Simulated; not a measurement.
# Collinear magnetic orders of KMnP

Aim: find out whether KMnP carries moments, and which collinear order costs least.

Main program and level: unnamed code; PBEsol; plane-wave spin-polarised DFT, collinear, default PAW files, self-consistent single point.

In doubt: warnings of the run leave room for a lower electronic state (step 2), so energies may not be the lowest and differences between runs may mislead.

### Step 1. The structure

Symmetry: P4/nmm, No. 129, tetragonal system. The conventional cell has a = 4.275 Å, b = 4.275 Å, c = 7.668 Å, α = 90.00°, β = 90.00°, γ = 90.00°. Nearest to K lie 5 P at 3.29 to 3.50 Å and 4 Mn at 3.47 Å. Nearest to Mn lie 4 P at 2.58 Å and 4 Mn at 3.02 Å and 4 K at 3.47 Å. Nearest to P lie 4 Mn at 2.58 Å and 5 K at 3.29 to 3.50 Å. Farther neighbours are not listed.

### Step 2. Start 1: ferro ++

A self-consistent run from these starting moments shows which magnetic state they lead to.

All moments start parallel, the simplest order.

input.yaml

```yaml
crystal:
  lattice:
    - [4.275, 0.0, 0.0]
    - [0.0, 4.275, 0.0]
    - [0.0, 0.0, 7.668]
  atoms:
    - { symbol: K, position: [0.5, 0.0, 0.644] }
    - { symbol: K, position: [0.0, 0.5, 0.356] }
    - { symbol: Mn, position: [0.0, 0.0, 0.0], spin: 3.5 }
    - { symbol: Mn, position: [0.5, 0.5, 0.0], spin: 3.5 }
    - { symbol: P, position: [0.5, 0.0, 0.188] }
    - { symbol: P, position: [0.0, 0.5, 0.812] }
magnetization:
  spin_polarized: true
kpoints:
  mp_grid: { grid: [10, 10, 6] }
hamiltonian:
  xc: pbesol
scf:
  occupations: { method: fermi_dirac, width: 0.1 }
checkpoint:
  write: ground.run
  compress: false
  write_wavefunctions: false
  write_every: 100000
```

Launch:

```
> dft run input.yaml --threads 4 --pin off --max-ram 8192MiB --backend cpu --events-out ev --progress --plain --runs-dir out
```

Numbers of over 12 decimals in the logs are rounded to 6 here.

Log:

```text
Engine: dft, x86_64-unknown-linux-gnu
Pseudopotentials: kind: paw
Pseudopotential: K, paw, valence charge 9, recommended cutoff 420 eV (normal), K.paw
Pseudopotential: Mn, paw, valence charge 15, recommended cutoff 420 eV (normal), Mn.paw
Pseudopotential: P, paw, valence charge 5, recommended cutoff 420 eV (normal), P.paw
Functional definition: PBEsol
  exchange = pbesol_x
  correlation = pbesol_c
Crystal: 6 atoms, lattice volume = 140.137 Å³
Basis set: ecut = 420 eV, 2705 PW (Γ)
Bands: 39, of which v1, the nominal top of the filled ones, is band 29 counted from 1 (28 counted from 0)
Symmetry: 16 space group operations
Space group: P4/nmm (ITA 129), of the structure as read, at distance tolerance 5.2e-5 Å
Magnetic group: BNS 129.411 (UNI 1071), of the structure as read, at distance tolerance 5.2e-5 Å
k-points: 84 of 600
Non-local potential: K, projectors of the file, l = 0: 3, l = 1: 2, l = 2: 2
Non-local potential: Mn, projectors of the file, l = 0: 3, l = 1: 2, l = 2: 3, l = 3: 1
Non-local potential: P, projectors of the file, l = 0: 2, l = 1: 2, l = 2: 2
PAW form: soft (Blöchl's): semilocal exchange-correlation on the pseudo side does not see the compensation charge
PAW frozen core: K, regenerated for the run's functional, and the local potential with it (the file was generated under x = pbe(κ = 0.804, μ = 0.219515), c = pbe(β = 0.066725))
PAW frozen core: Mn, regenerated for the run's functional, and the local potential with it (the file was generated under x = pbe(κ = 0.804, μ = 0.219515), c = pbe(β = 0.066725))
PAW frozen core: P, regenerated for the run's functional, and the local potential with it (the file was generated under x = pbe(κ = 0.804, μ = 0.219515), c = pbe(β = 0.066725))
PAW one-centre angular grid: K, 110 points (default); XC on 64 Gauss nodes
PAW one-centre angular grid: Mn, 590 points (default); XC on 64 Gauss nodes
PAW one-centre angular grid: P, 110 points (default); XC on 64 Gauss nodes
Initial density: superposition of atomic densities (chi_scale 0.1, normalization cell, long waves kept (reshape's long-wave potential 0.19 eV rms))
Starting moments: Σ|m| = 7 μB on 2 of 6 sites
Initial wavefunctions: pseudopotential atomic-orbital guess
Functional: x = pbesol(κ = 0.804, μ = 0.123457), c = pbesol(β = 0.046)
SCF iter   1: F=—  HF=-12250.534552 eV  |F-HF|=—  |Δ(HF+E_count)|=         —  Δρ=3.92e-2 (↑2.62e-2 ↓3.92e-2)  dr2=2.29e0  dr2_m=1.21e0  M=8.812 μB ∫|m|=8.881 μB  β_m=0.30  ethr=3.10e-3  ⟨swp⟩=8.5  Hψ=28735  notcnv=0
Mixer restart at iter 1: flushing history
preconditioner: auto → Kerker (q_TF=auto, 2.355 Å⁻¹)  [metal: Δε(μ)=0.006 eV  Ē_g=9.681 eV  σ=0.100 eV  W_gap=0.01  n_scr=36 (ndim 8)  ℏωp=19.3 eV  f_vac=0.000  D(μ)=4.05/eV (n_scr^D=36)]
spin=Collinear: Kerker preconditioning applied to the charge; magnetization (m = ρ↑ − ρ↓) channel mixes plain (no charge-response kernel on spin).
SCF iter   2: F=—  HF=-12250.280823 eV  |F-HF|=—  |Δ(HF+E_count)|=   2.54e-1  Δρ=2.59e-2 (↑2.59e-2 ↓2.57e-2)  dr2=9.64e-1  dr2_m=7.63e-1  M=8.841 μB ∫|m|=8.930 μB  β_m=0.65  ethr=3.10e-3  ⟨swp⟩=2.2  Hψ=9237  notcnv=0  defer=23
SCF iter   3: F=—  HF=-12250.718899 eV  |F-HF|=—  |Δ(HF+E_count)|=   4.38e-1  Δρ=1.52e-2 (↑1.52e-2 ↓4.79e-3)  dr2=1.60e-1  dr2_m=1.03e-1  M=8.478 μB ∫|m|=8.692 μB  β_m=0.55  ethr=1.66e-3  ⟨swp⟩=3.6  Hψ=13852  notcnv=0  defer=22
SCF iter   4: F=—  HF=-12250.589483 eV  |F-HF|=—  |Δ(HF+E_count)|=   1.29e-1  Δρ=4.88e-3 (↑2.03e-3 ↓4.88e-3)  dr2=5.08e-2  dr2_m=7.92e-3  M=8.505 μB ∫|m|=8.716 μB  β_m=0.77  ethr=2.76e-4  ⟨swp⟩=2.5  Hψ=13565  notcnv=0  defer=39
SCF iter   5: F=—  HF=-12250.628549 eV  |F-HF|=—  |Δ(HF+E_count)|=   3.91e-2  Δρ=2.83e-3 (↑1.04e-3 ↓2.83e-3)  dr2=9.27e-3  dr2_m=3.71e-3  M=8.392 μB ∫|m|=8.630 μB  β_m=0.76  ethr=8.75e-5  ⟨swp⟩=2.5  Hψ=12889  notcnv=0  defer=47
SCF iter   6: F=—  HF=-12250.627267 eV  |F-HF|=—  |Δ(HF+E_count)|=   1.28e-3  Δρ=7.38e-4 (↑5.24e-4 ↓7.38e-4)  dr2=1.88e-3  dr2_m=3.46e-4  M=8.396 μB ∫|m|=8.638 μB  β_m=0.88  ethr=1.60e-5  ⟨swp⟩=2.0  Hψ=8830  notcnv=0  defer=47
SCF iter   7: F=—  HF=-12250.627704 eV  |F-HF|=—  |Δ(HF+E_count)|=   4.37e-4  Δρ=2.50e-4 (↑2.50e-4 ↓2.34e-4)  dr2=3.00e-4  dr2_m=5.83e-5  M=8.413 μB ∫|m|=8.655 μB  β_m=0.94  ethr=3.24e-6  ⟨swp⟩=2.0  Hψ=8384  notcnv=0  defer=47
SCF iter   8: F=—  HF=-12250.627750 eV  |F-HF|=—  |Δ(HF+E_count)|=   4.64e-5  Δρ=8.53e-5 (↑6.42e-5 ↓8.53e-5)  dr2=7.70e-5  dr2_m=4.00e-7  M=8.417 μB ∫|m|=8.660 μB  β_m=0.97  ethr=5.17e-7  ⟨swp⟩=2.0  Hψ=8487  notcnv=0  defer=47
SCF iter   9: F=—  HF=-12250.627751 eV  |F-HF|=—  |Δ(HF+E_count)|=   8.05e-7  Δρ=4.14e-5 (↑1.49e-5 ↓4.14e-5)  dr2=7.71e-6  dr2_m=5.90e-7  M=8.418 μB ∫|m|=8.661 μB  β_m=0.99  ethr=1.33e-7  ⟨swp⟩=2.2  Hψ=8370  notcnv=0  defer=47
SCF iter  10: F=—  HF=-12250.627751 eV  |F-HF|=—  |Δ(HF+E_count)|=   2.95e-7  Δρ=7.00e-6 (↑7.00e-6 ↓4.04e-6)  dr2=2.22e-7  dr2_m=1.40e-8  M=8.418 μB ∫|m|=8.661 μB  β_m=0.99  ethr=1.33e-8  ⟨swp⟩=2.2  Hψ=9044  notcnv=0  defer=47
SCF iter  11: F=-12250.627751 eV  HF=-12250.627751 eV  |F-HF|=1.76e-8  |Δ(HF+E_count)|=   5.87e-8  Δρ=4.28e-6 (↑4.28e-6 ↓1.45e-6)  dr2=4.14e-8  dr2_m=4.95e-9  M=8.418 μB ∫|m|=8.661 μB  ethr=1.72e-10  ⟨swp⟩=1.4  Hψ=17536  notcnv=0
SCF 1 converged in 11 iterations: F = -12250.627751 eV  dr2 = 4.14e-8
  greatest PAW one-centre occupation: 1.002 electrons in one spin orbital (limit 2), on the Mn atom at site 3 (counted from 0), in its partial waves of l = 1
WARN: an SCF from antiferromagnetic starting moments (0.00, 0.00, -3.82, 3.82, 0.00, 0.00 Bohr magnetons, atom by atom) was not made, by what the run has read of turns of its moments that order reads lower: the deck asks for what bars it, or types moments that do (magnetization.spin_polarized, in the input reference, names some of the keys), or the run goes by scf.lower_state_search: light, the default, which as a rule tries one only behind a close that has lost an order of both signs, or on which an open d or half-filled 4f shell of a PAW file has lost a moment that was set nearer to Hund's than to what is left; [rest of the remark cut]
SCF converged after 11 iterations
Magnetization: 8.4184 μB (33.2092 up, 24.7908 down)
Absolute magnetization: 8.6617 μB (∫|ρ↑−ρ↓|, with the PAW one-centre terms)
Spin contamination: 0.1684 ħ² per cell (⟨S²⟩ above its minimum at these occupations)
Per-site moments (μB) at R_I (Å): [(0.036525, 1.355446), (0.036525, 1.355446), (3.730262, 1.063504), (3.730262, 1.063504), (-0.021350, 1.063504), (-0.021350, 1.063504)]
Free energy (F): -12250.627751 eV
Harris-Foulkes:  -12250.627751 eV  (|F-HF|=1.76e-8)
Internal energy: -12250.492327 eV  (E = F + TS)
E sigma→0 (E₀):  -12250.560039 eV
Entropy (-TS):   -0.135424 eV (-22.571 meV/atom)
Fermi energy:    7.508439 eV
--- Per-component energies (eV) ---
  E_band       = -844.139285
  E_kinetic    = 1246.267630
  E_local      = -7673.502739  (includes V_loc(G=0)·N_el)
  E_nonlocal   = 595.535181
  E_hartree    = 3201.152397
  E_xc         = -609.283981
  E_vxc        = -731.789060  (∫ρ·V_xc dr)
  E_paw        = -5181.550327  (= ΣΔE_a)
  E_vpaw       = -682.936711  (= ΣTr[D̂ρ^β])
  E_aug_tail   = -0.000020  (compensation charges beyond the density's cutoff)
  E_ewald      = -3829.757732
  E_core_change = 0.647263  (= ΣΔE_core)
  E_smearing   = -0.135424  (= −TS)
  E_closure    = 0.000000  (closes the sum)
  Σ components = -12250.627751   (vs F -12250.627751, Δ=0.00e0)
```

It took 9.1 s on 4 threads of Intel Xeon 6975P-C (Granite Rapids), shared host; peak memory 0.95 GiB; 33 s of CPU time.

Reading the cycles: dr2 is the Hartree energy of the density residual (eV), the measure of convergence; HF is the Harris–Foulkes estimate of the energy, which meets the free energy F at convergence.

Site moment by atom:

| atom | site moment (μB) |
| --- | --- |
| K1 | 0.04 |
| K2 | 0.04 |
| Mn3 | 3.73 |
| Mn4 | 3.73 |
| P5 | -0.02 |
| P6 | -0.02 |

The run ends ferromagnetic, with moments up to 3.73 μB.

### Step 3. Order 2, typed as antiferro +−

Opposed moments come next; the k mesh has the same density, so that energies compare.

input.yaml: that of step 2 with these lines changed.

```diff
@@ -9,3 +9,3 @@
     - { symbol: Mn, position: [0.0, 0.0, 0.0], spin: 3.5 }
-    - { symbol: Mn, position: [0.5, 0.5, 0.0], spin: 3.5 }
+    - { symbol: Mn, position: [0.5, 0.5, 0.0], spin: -3.5 }
     - { symbol: P, position: [0.5, 0.0, 0.188] }
@@ -25 +25,6 @@
   write_every: 100000
+output:
+  write_density: true
+  write_potential: true
+  elf: true
+  volumetric_format: npy
```

Log:

```text
[...]
Crystal: 6 atoms, lattice volume = 140.137 Å³
Basis set: ecut = 420 eV, 2705 PW (Γ)
Bands: 39, of which v1, the nominal top of the filled ones, is band 29 counted from 1 (28 counted from 0)
Symmetry: 8 space group operations
[...]
k-points: 84 of 600 (time reversal used)
[...]
Starting moments: Σ|m| = 7 μB on 2 of 6 sites
Starting magnetic order: antiferromagnet; an inversion exchanges its spin sublattices: spin-degenerate at every k-point
[...]
SCF iter   1: F=—  HF=-12251.456136 eV  |F-HF|=—  |Δ(HF+E_count)|=         —  Δρ=2.99e-2 (↑2.99e-2 ↓2.99e-2)  dr2=2.32e0  dr2_m=9.00e-1  M=0.000 μB ∫|m|=8.338 μB  β_m=0.30  ethr=3.10e-3  ⟨swp⟩=8.2  Hψ=29863  notcnv=0
[...]
spin=Collinear: Resta preconditioning applied to the charge; magnetization (m = ρ↑ − ρ↓) channel mixes plain (no charge-response kernel on spin).
SCF iter   2: F=—  HF=-12250.983336 eV  |F-HF|=—  |Δ(HF+E_count)|=   4.73e-1  Δρ=2.37e-2 (↑2.37e-2 ↓2.37e-2)  dr2=4.85e-1  dr2_m=6.39e-1  M=-0.000 μB ∫|m|=8.409 μB  β_m=0.55  ethr=3.10e-3  ⟨swp⟩=3.0  Hψ=10059  notcnv=0
[...]
SCF iter  13: F=-12251.504462 eV  HF=-12251.504462 eV  |F-HF|=2.26e-9  |Δ(HF+E_count)|=   2.19e-9  Δρ=6.51e-7 (↑5.72e-7 ↓6.51e-7)  dr2=2.56e-9  dr2_m=1.36e-11  M=0.000 μB ∫|m|=8.367 μB  ethr=5.81e-11  ⟨swp⟩=1.1  Hψ=14557  notcnv=0
SCF 1 converged in 13 iterations: F = -12251.504462 eV  dr2 = 2.56e-9
[...]
SCF converged after 13 iterations
an eigenvalue changed by more than its tolerance at an iteration that met the thresholds in force, so the SCF went on 1 time: the last check found none over its tolerance
Magnetization: 0.0000 μB (29.0000 up, 29.0000 down)
Absolute magnetization: 8.3669 μB (∫|ρ↑−ρ↓|, with the PAW one-centre terms)
[...]
Per-site moments (μB) at R_I (Å): [(-5.701284990923019e-8, 1.355446), (-5.7012850277845925e-8, 1.355446), (3.726035, 1.063504), (-3.726033, 1.063504), (-1.52382599054654e-6, 1.063504), (-1.5238259905468682e-6, 1.063504)]
Free energy (F): -12251.504462 eV
[...]
Internal energy: -12251.497849 eV  (E = F + TS)
E sigma→0 (E₀):  -12251.501155 eV
Entropy (-TS):   -0.006612 eV (-1.102 meV/atom)
Fermi energy:    7.563267 eV
[...]
--- Band table (eV; the first three rows and the last of 168) ---
  k-point 0 ↑: bands = [... 25 lower, 5.3913, 6.9069, 7.2328, 7.2328, 8.0627, 8.5128, 8.6448, 8.7882, ... 6 higher]
  k-point 1 ↑: bands = [... 25 lower, 5.3861, 6.7832, 7.2339, 7.2339, 8.1493, 8.4162, 8.7885, 9.0283, ... 6 higher]
  k-point 2 ↑: bands = [... 25 lower, 5.3757, 6.6105, 7.2362, 7.2362, 8.2350, 8.4671, 8.7889, 9.6113, ... 6 higher]
  k-point 83 ↓: bands = [... 25 lower, 5.1633, 5.1730, 5.8377, 5.9010, 8.1118, 8.1118, 8.6713, 8.8148, ... 6 higher]
```

Run time: 18 s. Hardware: 4 threads; peak memory 0.98 GiB; 68 s of CPU time.

Site moment by atom:

```
atom  site moment (μB)
  K1              0.00
  K2              0.00
 Mn3              3.73
 Mn4             -3.73
  P5              0.00
  P6              0.00
```

The run ends antiferromagnetic, with moments up to 3.73 μB, 146 meV an atom below the first run in free energy.

Spin density in the ac plane at fractional y = 0.000, with atoms of K and Mn and P within 0.2 Å of it.

Ten even steps from '_' (0.0 e/Å³) to '@' (6.6 e/Å³), each cell a mean:
```
**--____________________..==
::..______________________..
____________________________
____________________________
____________________________
____________________________
____________________________
____________________________
____________________________
____________________________
____________________________
____________________________
____________________________
____________________________
____________________________
____________________________
____________________________
____________________________
____________________________
____________________________
____________________________
..__________________________
++::____________________..--
@@++..__________________::##
```
Columns run along a (4.3 Å), rows up along c (7.7 Å). Atoms in or near the plane, at fractional coordinates: K at (0.50, 0.64), Mn at (0.00, 0.00), P at (0.50, 0.19).

Valence density in the ac plane at fractional y = 0.000, with atoms of K and Mn and P within 0.2 Å of it. It is the smooth field of the valence electrons, not physical close to the nuclei.

Ten steps, logarithmic in the rise over the least value, from '_' (0 e/Å³) to '@' (25 e/Å³), each cell a mean:
```
@@##==::____________..::**%%
**++::..______________..==**
::::..__________________..::
..__________________________
____________....____________
__________::::--::..________
________::--++++==--..______
______..--++****++==::______
______..--++******==::______
________::==++++++--..______
________..--====--::..______
__________........__________
____________________________
____________________________
____________________________
__________..........________
________..::::::::....______
______..::::::::::::....____
______..::::....::::::..____
____....::::..__..::::....__
........::::::::::::::......
++==::..::::::::::::....--==
%%##==::..............::++##
@@%%++::..............--**@@
```
Columns run along a (4.3 Å), rows up along c (7.7 Å). Atoms in or near the plane, at fractional coordinates: K at (0.50, 0.64), Mn at (0.00, 0.00), P at (0.50, 0.19).

ELF in the ac plane at fractional y = 0.000, with atoms of K and Mn and P within 0.2 Å of it. It is the smooth field of the valence electrons, not physical close to the nuclei.

Ten even steps from '_' (0.01) to '@' (0.90), each cell a mean:
```
@@##==....::------::..::++%%
**==::..................--++
::::........______........::
........______________......
......____..::--::______....
....____::**%%%%##==..____..
______..**@@@@@@@@%%==______
______--%%@@%%##@@@@**..____
______==%%@@%%**%%@@##::____
______--%%@@@@%%@@@@##::____
______..++%%@@@@@@##==______
________..--++++++::..______
______________..____________
______..::::::::::::....____
____::==**##########++--..__
__..--**%%@@@@@@@@@@##++::__
__..==##@@@@@@@@@@@@%%**--..
..::++%%@@@@##**%%@@%%##==..
..--**%%@@**..__::%%@@##==::
..::++%%@@++____..##%%##==::
....--**%%##--..==%%%%++::..
==--::--##%%####%%%%**::::--
%%**--::==########**--::==##
@@%%==..::==++++++==::::**@@
```
Columns run along a (4.3 Å), rows up along c (7.7 Å). Atoms in or near the plane, at fractional coordinates: K at (0.50, 0.64), Mn at (0.00, 0.00), P at (0.50, 0.19).

[end of part 1 of 2]

[Logs and program files are shortened in this print: banners, set-up blocks, solver, clock and traceback lines can be left out without a mark of their own.]

[Logs are printed without paths, hosts, clocks, repeated set-up lines and the standing remarks that a program may print on its own settings, such as how far it seeks lower states.]

[Hosts, paths, dates, database ids (printed as entryN), source tags and the programs' standing remarks are cut or masked in the printed files.]

[Where a cell is said to come from a database of computed structures, the database is the Materials Project.]
